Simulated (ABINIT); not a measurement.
# MgO (P6_3mc): G0W0 with ABINIT, start to end

How does a plane-wave GW calculation on MgO (P6_3mc) run from the first input to the gap?

Calculated with ABINIT 10.8.3; PBEsol and many-body steps on it, plane waves.

## Step 1: The structure

The structure is hexagonal, space group P6_3mc (No. 186). Conventional cell: a = 3.308 Å, b = 3.308 Å, c = 4.983 Å, α = 90.00°, β = 90.00°, γ = 120.00°. Nearest to Mg lie 4 O at 1.97 to 1.99 Å. Nearest to O lie 4 Mg at 1.97 to 1.99 Å. Farther neighbours and most contacts between anions are not listed.

The cell and positions are those that the Materials Project relaxed with its own functionals (PBE, PBE+U or r2SCAN), kept fixed. This is not the form that MgO usually takes at ambient conditions.

## Step 2: Ground state

This step: ABINIT 10.8.3; DFT, PBEsol, plane waves, norm-conserving pseudopotentials.

The ground-state density comes first.

File run.abi:

```
acell 3*1.0 Angstrom
rprim 
  3.307786986490 0.000000000027 0.000000000000
  -1.653893493269 2.864627560595 0.000000000000
  0.000000000000 0.000000000000 4.982881670000
ntypat 2
znucl 12 8
natom 4
typat 1 1 2 2
xred 
  0.333333333333 0.666666666667 0.002159740000
  0.666666666667 0.333333333333 0.502159740000
  0.333333333333 0.666666666667 0.402440260000
  0.666666666667 0.333333333333 0.902440260000
pp_dirpath "pseudos"
pseudos "Mg.upf, O.upf"
ecut 38
ngkpt 6 6 4
nshiftk 1
shiftk 0 0 0
kptopt 1
chksymbreak 0
nband 22
occopt 1
tolvrs 1e-10
nstep 60
prtwf 0
indata_prefix "in"
outdata_prefix "out"
tmpdata_prefix "tmp"
```

On the command line:

```
> OMP_NUM_THREADS=1 mpirun -n 4 abinit run.abi > log
```

Numbers of over 12 decimals in the logs are rounded to 6 here.

The log of the run:

```text
.Version 10.8.3 of ABINIT. v10.8.2 released Aug 2026.

 Symmetries : space group P6_3 m c (#186); Bravais hP (primitive hexag.)
================================================================================
 Values of the parameters that define the memory need of the present run
     intxc =       0    ionmov =       0      iscf =       7    lmnmax =       5
     lnmax =       5     mgfft =      54  mpssoang =       3    mqgrid =    3001
     natom =       4  nloc_mem =       1    nspden =       1   nspinor =       1
    nsppol =       1      nsym =      12    n1xccc =    2501    ntypat =       2
    occopt =       1   xclevel =       2
-    mband =          22        mffmem =           1         mkmem =           6
       mpw =        3588          nfft =       69984          nkpt =          21
================================================================================
  Rough estimation (10% accuracy) of disk space for files :
================================================================================

--------------------------------------------------------------------------------
------------- Echo of variables that govern the present computation ------------
--------------------------------------------------------------------------------
 -outvars: echo values of preprocessed input variables --------
            acell      1.8897261259E+00  1.8897261259E+00  1.8897261259E+00 Bohr

      chksymbreak           0
             ecut      3.80000000E+01 Hartree
-          fftalg         312

              ixc     -116133
              kpt      0.00000000E+00  0.00000000E+00  0.00000000E+00
                       1.66666667E-01  0.00000000E+00  0.00000000E+00
                       3.33333333E-01  0.00000000E+00  0.00000000E+00
                       5.00000000E-01  0.00000000E+00  0.00000000E+00
                       1.66666667E-01  1.66666667E-01  0.00000000E+00
                       3.33333333E-01  1.66666667E-01  0.00000000E+00
                       3.33333333E-01  3.33333333E-01  0.00000000E+00
                       0.00000000E+00  0.00000000E+00  2.50000000E-01
                       1.66666667E-01  0.00000000E+00  2.50000000E-01
   [... 10 further rows ...]
                       3.33333333E-01  1.66666667E-01  5.00000000E-01
                       3.33333333E-01  3.33333333E-01  5.00000000E-01
         kptrlatt        6    0    0      0    6    0      0    0    4
          kptrlen      3.75048689E+01
P           mkmem           6
            natom           4
            nband          22
            ngfft          36      36      54
             nkpt          21
            nstep          60
             nsym          12
           ntypat           2
              occ      2.000000  2.000000  2.000000  2.000000  2.000000  2.000000
                       2.000000  2.000000  2.000000  2.000000  2.000000  2.000000
                       2.000000  2.000000  2.000000  2.000000  0.000000  0.000000
                       0.000000  0.000000  0.000000  0.000000
            prtwf           0
            rprim      3.3077869865E+00  2.7000000000E-11  0.0000000000E+00
[...]
spgroup         186

           tolvrs      1.00000000E-10

             xred      3.3333333333E-01  6.6666666667E-01  2.1597400000E-03
[...]
znucl       12.00000    8.00000

================================================================================

 chkinp: Checking input parameters for consistency.

================================================================================
== DATASET  1 ==================================================================
-   mpi_nproc: 4, omp_nthreads: 1 (-1 if OMP is not activated)

--- !DatasetInfo
iteration_state: {dtset: 1, }
dimensions: {natom: 4, nkpt: 21, mband: 22, nsppol: 1, nspinor: 1, nspden: 1, mpw: 3588, }
cutoff_energies: {ecut:  38.0, pawecutdg:  -1.0, }
electrons: {nelect:   3.20000000E+01, charge:   0.00000000E+00, occopt:   1.00000000E+00, tsmear:   1.00000000E-02, }

 Real(R)+Recip(G) space primitive vectors, cartesian coordinates (Bohr,Bohr^-1):
 R(1)=  6.2508115  0.0000000  0.0000000  G(1)=  0.1599792  0.0923641  0.0000000
 R(2)= -3.1254057  5.4133615  0.0000000  G(2)=  0.0000000  0.1847281  0.0000000
 R(3)=  0.0000000  0.0000000  9.4162817  G(3)=  0.0000000  0.0000000  0.1061990
 Unit cell volume ucvol=  3.1862722E+02 bohr^3
 Angles (23,13,12)=  9.00000000E+01  9.00000000E+01  1.20000000E+02 degrees

 getcut: wavevector=  0.0000  0.0000  0.0000  ngfft=  36  36  54
         ecut(hartree)=     38.000   => boxcut(ratio)=   2.06660

--- Pseudopotential description ------------------------------------------------
- Mg Generated using ONCVPSP code by D. R. Hamann
- 12.00000  10.00000  180301                  znucl, zion, pspdat
12 -116133 1 -1 1510                          pspcod,pspxc,lmax,lloc,mmax
     nproj     2     2     0
  pspatm : epsatm=    9.18226799
         --- l  ekb(1:nproj) -->
[...]
pspatm: atomic psp has been read  and splines computed

- O Generated using ONCVPSP code by D. R. Hamann
-  8.00000   6.00000  180301                  znucl, zion, pspdat
12 -116133 2 -1 936                           pspcod,pspxc,lmax,lloc,mmax
     nproj     2     2     1
  pspatm : epsatm=    6.22910120
[...]
iter   Etot(hartree)      deltaE(h)  residm     vres2
 ETOT  1  -151.45904139449    -1.515E+02 1.411E-01 8.507E+02
 ETOT  2  -151.45097332825     8.068E-03 1.166E-02 1.006E+03
 ETOT  3  -151.80292105416    -3.519E-01 1.010E-02 1.220E+01
 ETOT  4  -151.80654026092    -3.619E-03 1.328E-03 2.756E-01
 ETOT  5  -151.80656176708    -2.151E-05 5.158E-04 4.804E-02
 ETOT  6  -151.80657137005    -9.603E-06 3.499E-04 2.353E-03
 ETOT  7  -151.80657181473    -4.447E-07 1.015E-04 2.929E-05
 ETOT  8  -151.80657182419    -9.458E-09 1.247E-04 2.368E-06
 ETOT  9  -151.80657182455    -3.637E-10 2.645E-05 1.115E-07
 ETOT 10  -151.80657182458    -3.124E-11 4.217E-05 5.525E-10
 ETOT 11  -151.80657182458     1.791E-12 1.070E-05 2.856E-11

 At SCF step   11       vres2   =  2.86E-11 < tolvrs=  1.00E-10 =>converged.

 Cartesian components of stress tensor (hartree/bohr^3)
  sigma(1 1)=  3.11240532E-05  sigma(3 2)=  0.00000000E+00
  sigma(2 2)=  3.11240532E-05  sigma(3 1)=  0.00000000E+00
  sigma(3 3)=  2.91746381E-05  sigma(2 1)=  2.10099213E-15

--- !ResultsGS
iteration_state: {dtset: 1, }
comment   : Summary of ground state results
lattice_vectors:
- [  6.2508115,   0.0000000,   0.0000000, ]
- [ -3.1254057,   5.4133615,   0.0000000, ]
- [  0.0000000,   0.0000000,   9.4162817, ]
lattice_lengths: [   6.25081,    6.25081,    9.41628, ]
lattice_angles: [ 90.000,  90.000, 120.000, ] # degrees, (23, 13, 12)
lattice_volume:   3.1862722E+02
convergence: {deltae:  1.791E-12, res2:  2.856E-11, residm:  1.070E-05, diffor: null, }
etotal    :  -1.51806572E+02
entropy   :   0.00000000E+00
fermie    :   8.30057598E-02
cartesian_stress_tensor: # hartree/bohr^3
- [  3.11240532E-05,   2.10099213E-15,   0.00000000E+00, ]
- [  2.10099213E-15,   3.11240532E-05,   0.00000000E+00, ]
- [  0.00000000E+00,   0.00000000E+00,   2.91746381E-05, ]
pressure_GPa:  -8.9658E-01
xred      :
- [  3.3333E-01,   6.6667E-01,   2.1597E-03, Mg]
- [  6.6667E-01,   3.3333E-01,   5.0216E-01, Mg]
- [  3.3333E-01,   6.6667E-01,   4.0244E-01,  O]
- [  6.6667E-01,   3.3333E-01,   9.0244E-01,  O]
cartesian_forces: # hartree/bohr
- [  2.75354539E-27,  -1.59364616E-27,   1.08984625E-04, ]
- [  2.76162227E-27,  -1.58898297E-27,   1.08984625E-04, ]
- [ -8.27140534E-27,   1.75083462E-26,  -1.08984625E-04, ]
- [  2.75623768E-27,  -1.43257171E-26,  -1.08984625E-04, ]
force_length_stats: {min:   1.08984625E-04, max:   1.08984625E-04, mean:   1.08984625E-04, }

 Integrated electronic density in atomic spheres:
 ------------------------------------------------
 Atom  Sphere_radius  Integrated_density
[...]
4        2.00000          6.26762334
================================================================================

 ----iterations are completed or convergence reached----

 Mean square residual over all n,k,spin=   57.487E-09; max=  10.704E-06
 reduced coordinates (array xred) for    4 atoms
       0.333333333333      0.666666666667      0.002159740000
       0.666666666667      0.333333333333      0.502159740000
       0.333333333333      0.666666666667      0.402440260000
       0.666666666667      0.333333333333      0.902440260000
 rms dE/dt=  6.5268E-04; max dE/dt=  1.5004E-03; dE/dt below (all hartree)
    1       0.000000000000      0.000000000000     -0.000552070031
    2      -0.000000000000      0.000000000000     -0.000552070031
    3       0.000000000000     -0.000000000000      0.001500389829
    4       0.000000000000      0.000000000000      0.001500389829

 cartesian coordinates (angstrom) at end:
    1     -1.6e-11     1.909752     0.010762
    2      1.653893     0.954876     2.502203
    3     -1.6e-11     1.909752     2.005312
    4      1.653893     0.954876     4.496753

 cartesian forces (hartree/bohr) at end:
    1      0.000000    -0.000000     0.000108985
    2      0.000000    -0.000000     0.000108985
    3     -0.000000     0.000000    -0.000108985
    4      0.000000    -0.000000    -0.000108985
 frms,max,avg= 6.2922303E-05 1.0898463E-04   0.000E+00  0.000E+00 -5.036E-05 h/b

 cartesian forces (eV/Angstrom) at end:
    1      0.000000    -0.000000     0.00560421
    2      0.000000    -0.000000     0.00560421
    3     -0.000000     0.000000    -0.00560421
    4      0.000000    -0.000000    -0.00560421
 frms,max,avg= 3.2355949E-03 5.6042148E-03   0.000E+00  0.000E+00 -2.589E-03 e/A
 length scales=  1.889726125908  1.889726125908  1.889726125908 bohr
              =  1.000000000000  1.000000000000  1.000000000000 angstroms
 prteigrs : about to open file out_EIG
 Fermi (or HOMO) energy (hartree) =   0.08301   Average Vxc (hartree)=  -0.37585
 Eigenvalues (hartree) for nkpt=  21  k points:
 kpt#   1, nband= 22, wtk=  0.00694, kpt=  0.0000  0.0000  0.0000 (reduced coord)
  -2.54541   -2.54524   -1.33386   -1.33203   -1.33169   -1.33169   -1.33135   -1.33135
  -0.51013   -0.47903   -0.03885    0.05403    0.05403    0.06667    0.06667    0.08301
   0.20666    0.39239    0.45845    0.59763    0.59763    0.66826
 prteigrs : prtvol=0 or 1, do not print more k-points.

--- !EnergyTerms
iteration_state     : {dtset: 1, }
comment             : Components of total free energy in Hartree
kinetic             :  9.03335428210276E+01
hartree             :  4.94807355857032E+01
xc                  : -2.40310660687747E+01
Ewald energy        : -8.35302083942087E+01
psp_core            :  3.09555355590905E+00
local_psp           : -1.45572690320168E+02
non_local_psp       : -4.15824390040710E+01
total_energy        : -1.51806571824582E+02
total_energy_eV     : -4.13086726059697E+03
band_energy         : -2.77737050377900E+01

 Cartesian components of stress tensor (hartree/bohr^3)
  sigma(1 1)=  3.11240532E-05  sigma(3 2)=  0.00000000E+00
  sigma(2 2)=  3.11240532E-05  sigma(3 1)=  0.00000000E+00
  sigma(3 3)=  2.91746381E-05  sigma(2 1)=  2.10099213E-15

-Cartesian components of stress tensor (GPa)         [Pressure= -8.9658E-01 GPa]
- sigma(1 1)=  9.15701260E-01  sigma(3 2)=  0.00000000E+00
- sigma(2 2)=  9.15701260E-01  sigma(3 1)=  0.00000000E+00
- sigma(3 3)=  8.58347488E-01  sigma(2 1)=  6.18133226E-11

== END DATASET(S) ==============================================================
================================================================================

 -outvars: echo values of variables after computation  --------
           etotal     -1.5180657182E+02
            nband          22
             nkpt          21
          spgroup         186
 [... the other variables as echoed above ...]

 Calculation completed.
```

The job ended after 16 s (4 MPI ranks of Arm Neoverse V2, shared host; peak memory 0.31 GiB).

This step gave:

| Item | Value |
| --- | --- |
| total energy | -4130.8673 eV |
| gap | 3.365 eV |
| k of the valence top | 0, 0, 0 |
| k of the conduction bottom | 0, 0, 0 |
| least direct gap | 3.365 eV |
| pressure | -0.8966 GPa |

The gap is direct, at Γ.

The cutoff was set for levels, not for stress, so the pressure can be off by some GPa.

(Continued in part 2 of 3.)

[Paths, hosts, dates, memory and timing lines, banners, echoed tables and standing remarks are left out of the program output.]

[Logs are printed without paths, hosts, clocks, repeated set-up lines and the standing remarks that a program may print on its own settings, such as how far it seeks lower states.]

[Runs of the session that timed out or met a known fault of the program may be left out.]

[Hosts, paths, dates, database ids (printed as entryN), source tags and the programs' standing remarks are cut or masked in the printed files.]

[G0W0 gaps are taken among the corrected bands and points alone; a level outside them can change the order at an edge.]

[Where the unnamed code stands beside ABINIT at settings called matched, ABINIT's density can come from a denser mesh and the files from another edition; pairs whose starting gaps differed by over 0.03 eV were left out, so agreement reads better than it is.]
